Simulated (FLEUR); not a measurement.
# FeCo (Wairauite): energy against a fixed spin moment, part 2 of 2

Aim: the energy of FeCo (Wairauite) as a function of its total spin moment.

FLEUR MaX-R8.1; PBE; all-electron FLAPW, Dirac cores, scalar-relativistic bands.

So far, magnetization (μB): step 2 (the free run) 4.54.

## Step 4: Moment fixed at 4.599 μB

Two Fermi energies hold the total moment; the run starts from the free run's density.

inp.xml

```
<?xml version="1.0" encoding="UTF-8" standalone="no"?>
<fleurInput fleurInputVersion="0.39">
   <comment>
      FeCo
   </comment>
   <calculationSetup>
      <cutoffs Kmax="3.6" Gmax="10.8" GmaxXC="10.8" numbands="0"/>
      <scfLoop itmax="120" minDistance="0.00002" maxIterBroyd="15" imix="Anderson" alpha="0.05" precondParam="0.0" spinf="2.0" sdNocoIR="T"/>
      <coreElectrons ctail="T" frcor="F" kcrel="0" coretail_lmax="0"/>
      <xcFunctional name="pbe" relativisticCorrections="F"/>
      <magnetism jspins="2" fixed_moment="4.599"/>
      <soc l_soc="F" theta="0.0" phi="0.0" spav="F"/>
      <expertModes spex="0" secvar="F"/>
      <geometryOptimization l_f="F" forcealpha="1.0" forcemix="BFGS" epsdisp="0.00001" epsforce="0.00001"/>
      <ldaU l_linMix="F" mixParam="0.05" spinf="1.0"/>
   </calculationSetup>
   <cell>
      <bzIntegration valenceElectrons="33.0" mode="hist" fermiSmearingEnergy="0.00183747">
         <kPointListSelection listName="default-1"/>
         <xi:include xmlns:xi="http://www.w3.org/2001/XInclude" href="kpts.xml"> </xi:include>
      </bzIntegration>
      <xi:include xmlns:xi="http://www.w3.org/2001/XInclude" href="sym.xml"> </xi:include>
      <bulkLattice scale="1.0">
         <bravaisMatrix>
            <row-1>    5.3989475379821998     0.0000000000000000     0.0000000000000000</row-1>
            <row-2>    0.0000000000000000     5.3989475379821998     0.0000000000000000</row-2>
            <row-3>    0.0000000000000000     0.0000000000000000     5.3989475379821998</row-3>
         </bravaisMatrix>
      </bulkLattice>
   </cell>
   <atomSpecies>
      <species name="Iron (Fe) 2.801" element="Fe" atomicNumber="26">
         <mtSphere radius="2.28" gridPoints="753" logIncrement="0.016"/>
         <atomicCutoffs lmax="8" lnonsphr="6"/>
         <electronConfig flipSpins="F">
            <coreConfig>(1s1/2) (2s1/2) (2p1/2) (2p3/2)</coreConfig>
            <valenceConfig>(3s1/2) (3p1/2) (3p3/2) (4s1/2) (3d3/2) (3d5/2)</valenceConfig>
            <stateOccupation state="(3d3/2)" spinUp="1.4005" spinDown="0.9995"/>
            <stateOccupation state="(3d5/2)" spinUp="3.0" spinDown="0.6"/>
         </electronConfig>
         <energyParameters s="4" p="4" d="3" f="4"/>
         <lo type="SCLO" l="0" n="3" eDeriv="0"/>
         <lo type="SCLO" l="1" n="3" eDeriv="0"/>
      </species>
      <species name="Cobalt (Co2.000" element="Co" atomicNumber="27">
         <mtSphere radius="2.28" gridPoints="753" logIncrement="0.016"/>
         <atomicCutoffs lmax="8" lnonsphr="6"/>
         <electronConfig flipSpins="F">
            <coreConfig>(1s1/2) (2s1/2) (2p1/2) (2p3/2)</coreConfig>
            <valenceConfig>(3s1/2) (3p1/2) (3p3/2) (4s1/2) (3d3/2) (3d5/2)</valenceConfig>
            <stateOccupation state="(3d3/2)" spinUp="1.5" spinDown="1.3"/>
            <stateOccupation state="(3d5/2)" spinUp="3.0" spinDown="1.2"/>
         </electronConfig>
         <energyParameters s="4" p="4" d="3" f="4"/>
         <lo type="SCLO" l="0" n="3" eDeriv="0"/>
         <lo type="SCLO" l="1" n="3" eDeriv="0"/>
      </species>
   </atomSpecies>
   <atomGroups>
      <atomGroup species="Iron (Fe) 2.801">
         <relPos label="                   1">1.000/2.000 1.000/2.000 1.000/2.000</relPos>
         <force calculate="T" relaxXYZ="TTT"/>
      </atomGroup>
      <atomGroup species="Cobalt (Co2.000">
         <relPos label="                   2">.0000000000 .0000000000 .0000000000</relPos>
         <force calculate="T" relaxXYZ="TTT"/>
      </atomGroup>
   </atomGroups>
   <output dos="F" band="F" slice="F">
      <bandDOS minEnergy="-.5*Htr" maxEnergy="0.5*Htr" sigma="0.015" storeEVData="T"/>
      <plotting iplot="0" polar="F">
         <plot TwoD="T" vec1="  1.0  0.0  0.0" vec2="  0.0  1.0  0.0" vec3="  0.0  0.0  1.0" zero="  0.0  0.0  0.0" file="plot"/>
      </plotting>
      <moessbauerParams electricFieldGradient="F" isomerShift="F" coreHyperfine="F" valenceHyperfine="F"/>
   </output>
</fleurInput>
```

Started as:

```sh
$ OMP_NUM_THREADS=1 mpirun -n 4 fleur_MPI > fleur.log
```

The program printed:

```text
[banner, memory and clock lines left out]
Welcome to FLEUR        (www.flapw.de)
      MaX-Release 8.1          (www.max-centre.eu)

 ========== k-point set info ==========
 Selected k-point list: default-1
 k-point list type: mesh
 12 x 12 x 12
 Number of k points: 84

 [... set-up left out ...]
 Iteration:     1   Distance:       0.87832044 me/bohr^3
 Iteration:     2   Distance:       0.83757421 me/bohr^3
 Iteration:     3   Distance:       0.73979197 me/bohr^3
 Iteration:     4   Distance:       0.17495460 me/bohr^3
 Iteration:     5   Distance:       0.02897601 me/bohr^3
 Iteration:     6   Distance:       0.03398683 me/bohr^3
 Iteration:     7   Distance:       0.01390109 me/bohr^3
 Iteration:     8   Distance:       0.00183521 me/bohr^3
 Iteration:     9   Distance:       0.00224446 me/bohr^3
 Iteration:    10   Distance:       0.00076531 me/bohr^3
 Iteration:    11   Distance:       0.00026242 me/bohr^3
 Iteration:    12   Distance:       0.00018157 me/bohr^3
 Iteration:    13   Distance:       0.00001044 me/bohr^3

 ********************************************************************
 Run finished successfully
 Stop message:
   all done
 ********************************************************************

--- out.xml (last complete iteration) ---
<iteration numberForCurrentRun="   13" overallNumber="   35">
         [... left out ...]
         <bandgap value="0.0391877150" units="eV"/>
         <sumValenceSingleParticleEnergies value="-14.0119790856" units="Htr"/>
         <bandgap value="0.0405056969" units="eV"/>
         <sumValenceSingleParticleEnergies value="-28.2114967754" units="Htr"/>
         <FermiEnergy value="0.3546906563" units="Htr"/>
         <FixedTotalMoment fermiEnergyUp="0.3600458735" fermiEnergyDown="0.3546906563" units="Htr"/>
         [... left out ...]
         <magneticMomentsInMTSpheres units="muBohr">
            <globalMagMoment atomType="1" vec="0.00000   0.00000   2.87349"/>
            <globalMagMoment atomType="2" vec="0.00000   0.00000   1.83832"/>
         </magneticMomentsInMTSpheres>
         [... left out ...]
         <totalEnergy value="    -2666.2833117591" units="Htr">
            <sumOfEigenvalues value="    -1538.4196764227">
               <coreElectrons value="-1510.2081796473"/>
               <valenceElectrons value="-28.2114967754"/>
            </sumOfEigenvalues>
         [... left out ...]
            <freeEnergy value="-2666.2836760480"/>
            <extrapolationTo0K value="-2666.2834939036"/>
         </totalEnergy>
         <densityConvergence units="me/bohr^3">
            <chargeDensity spin="1" distance="0.0000041488"/>
            <chargeDensity spin="2" distance="0.0000079981"/>
            <overallChargeDensity distance="0.0000104370"/>
            <spinDensity distance="0.0000073098"/>
         </densityConvergence>
      </iteration>
```

Wall time 8 s (4 MPI ranks of Arm Neoverse V1, shared host); peak memory 0.19 GiB.

Read from the output:

```
magnetization : 4.599 μB
```

Its energy lies +1.8 meV a cell from the free run's.

## Step 5: Moment fixed at 3.832 μB

inp.xml, as its differences from that of step 4:

```diff
@@ -10,3 +10,3 @@
       <xcFunctional name="pbe" relativisticCorrections="F"/>
-      <magnetism jspins="2" fixed_moment="4.599"/>
+      <magnetism jspins="2" fixed_moment="3.832"/>
       <soc l_soc="F" theta="0.0" phi="0.0" spav="F"/>
```

The program printed:

```text
[banner, memory and clock lines left out]
Welcome to FLEUR        (www.flapw.de)
      MaX-Release 8.1          (www.max-centre.eu)

 ========== k-point set info ==========
 Selected k-point list: default-1
 k-point list type: mesh
 12 x 12 x 12
 Number of k points: 84

 [... set-up left out ...]
 Iteration:     1   Distance:      11.58884900 me/bohr^3
 Iteration:     2   Distance:      11.09357245 me/bohr^3
 Iteration:     3   Distance:      10.15316420 me/bohr^3
 Iteration:     4   Distance:       1.40389841 me/bohr^3
 Iteration:     5   Distance:       0.63004413 me/bohr^3
[...]
<sumOfEigenvalues value="    -1538.3804446763">
               <coreElectrons value="-1510.2149727372"/>
               <valenceElectrons value="-28.1654719391"/>
            </sumOfEigenvalues>
         [... left out ...]
            <freeEnergy value="-2666.2771356330"/>
            <extrapolationTo0K value="-2666.2766199254"/>
         </totalEnergy>
         <densityConvergence units="me/bohr^3">
            <chargeDensity spin="1" distance="0.0000091777"/>
            <chargeDensity spin="2" distance="0.0000111749"/>
            <overallChargeDensity distance="0.0000065139"/>
            <spinDensity distance="0.0000193851"/>
         </densityConvergence>
      </iteration>
```

The job ended after 12 s (4 MPI ranks; peak memory 0.17 GiB).

This step gave:

```
magnetization : 3.832 μB
```

Its energy lies +179.7 meV a cell from the free run's.

## Step 6: Moment fixed at 5.365 μB

inp.xml, as its differences from that of step 5:

```diff
@@ -10,3 +10,3 @@
       <xcFunctional name="pbe" relativisticCorrections="F"/>
-      <magnetism jspins="2" fixed_moment="3.832"/>
+      <magnetism jspins="2" fixed_moment="5.365"/>
       <soc l_soc="F" theta="0.0" phi="0.0" spav="F"/>
```

The program printed:

```text
[banner, memory and clock lines left out]
Welcome to FLEUR        (www.flapw.de)
      MaX-Release 8.1          (www.max-centre.eu)

 ========== k-point set info ==========
 Selected k-point list: default-1
 k-point list type: mesh
 12 x 12 x 12
 Number of k points: 84

 [... set-up left out ...]
 Iteration:     1   Distance:      11.30595472 me/bohr^3
 Iteration:     2   Distance:      10.66290164 me/bohr^3
 Iteration:     3   Distance:       7.78251267 me/bohr^3
 Iteration:     4   Distance:       2.45823023 me/bohr^3
 Iteration:     5   Distance:       0.24065429 me/bohr^3
[...]
<sumOfEigenvalues value="    -1538.5540691284">
               <coreElectrons value="-1510.2555735604"/>
               <valenceElectrons value="-28.2984955679"/>
            </sumOfEigenvalues>
         [... left out ...]
            <freeEnergy value="-2666.2689515425"/>
            <extrapolationTo0K value="-2666.2688014617"/>
         </totalEnergy>
         <densityConvergence units="me/bohr^3">
            <chargeDensity spin="1" distance="0.0000050545"/>
            <chargeDensity spin="2" distance="0.0000080766"/>
            <overallChargeDensity distance="0.0000053102"/>
            <spinDensity distance="0.0000123839"/>
         </densityConvergence>
      </iteration>
```

Elapsed: 9.7 s, on 4 MPI ranks; peak memory 0.2 GiB.

This step gave:

| Quantity | Value |
| --- | --- |
| magnetization | 5.365 μB |

Its energy lies +402.4 meV a cell from the free run's.

## Step 7: Moment fixed at 1.533 μB

inp.xml, as its differences from that of step 6:

```diff
@@ -10,3 +10,3 @@
       <xcFunctional name="pbe" relativisticCorrections="F"/>
-      <magnetism jspins="2" fixed_moment="5.365"/>
+      <magnetism jspins="2" fixed_moment="1.533"/>
       <soc l_soc="F" theta="0.0" phi="0.0" spav="F"/>
```

The program printed:

```text
[banner, memory and clock lines left out]
Welcome to FLEUR        (www.flapw.de)
      MaX-Release 8.1          (www.max-centre.eu)

 ========== k-point set info ==========
 Selected k-point list: default-1
 k-point list type: mesh
 12 x 12 x 12
 Number of k points: 84

 [... set-up left out ...]
 Iteration:     1   Distance:      52.78669198 me/bohr^3
 Iteration:     2   Distance:      50.70177618 me/bohr^3
 Iteration:     3   Distance:      44.46336250 me/bohr^3
 Iteration:     4   Distance:       3.60708150 me/bohr^3
 Iteration:     5   Distance:       3.41243106 me/bohr^3
[...]
<sumOfEigenvalues value="    -1538.5622833477">
               <coreElectrons value="-1510.3652358355"/>
               <valenceElectrons value="-28.1970475122"/>
            </sumOfEigenvalues>
         [... left out ...]
            <freeEnergy value="-2666.2483141475"/>
            <extrapolationTo0K value="-2666.2474880288"/>
         </totalEnergy>
         <densityConvergence units="me/bohr^3">
            <chargeDensity spin="1" distance="0.0348181487"/>
            <chargeDensity spin="2" distance="0.0930730915"/>
            <overallChargeDensity distance="0.0759922244"/>
            <spinDensity distance="0.1182158599"/>
         </densityConvergence>
      </iteration>
```

Wall time 70 s (4 MPI ranks); peak memory 0.2 GiB.

The run stopped without converging, so none of its numbers is a property of the system.

After 120 cycles the density distance stands at 0.12 me/bohr³, above the threshold of 2e-05.

## Step 8: The curve

The other moments were run in the same way.

Table of energy over the lowest by total spin moment:

```
total spin moment (μB a cell)  energy over the lowest (meV a cell)
                         0.00                                 1226
                         0.77                                 1153
                         2.30                                  726
                         3.07                                  461
                         3.83                                  180
                         4.54                                    0
                         4.60                                 1.76
                         5.37                                  402
                         6.13                                 1513
```

Moment, largest sphere moment against total spin moment:

```csv
total spin moment (μB a cell),"moment, largest sphere moment (μB)"
0.00,0
0.77,0.551
2.30,1.50
3.07,1.99
3.83,2.44
4.54,2.84
4.60,2.87
5.37,3.20
6.13,3.48
```

## Step 9: Summary of results

| Item | Value |
| --- | --- |
| moment of the free run | 4.54 μB a cell |
| moment of the lowest point | 4.54 μB a cell |
| energy of the spinless run | 1226 meV a cell over the lowest |

**Reading.** The lowest point lies 1226 meV a cell under the spinless run, in free energy at a smearing of 0.05 eV. The point at zero is the spinless run. Opposed orders, which also have no total moment, were not run. The runs at 1.533 μB failed or missed their target, so the curve is unknown there.

[Logs and program files are shortened in this print: banners, set-up blocks, solver, clock and traceback lines can be left out without a mark of their own.]

[Logs are printed without paths, hosts, clocks, repeated set-up lines and the standing remarks that a program may print on its own settings, such as how far it seeks lower states.]

[Hosts, paths, dates, database ids (printed as entryN), source tags and the programs' standing remarks are cut or masked in the printed files.]

[Where a cell is said to come from a database of computed structures, the database is the Materials Project.]
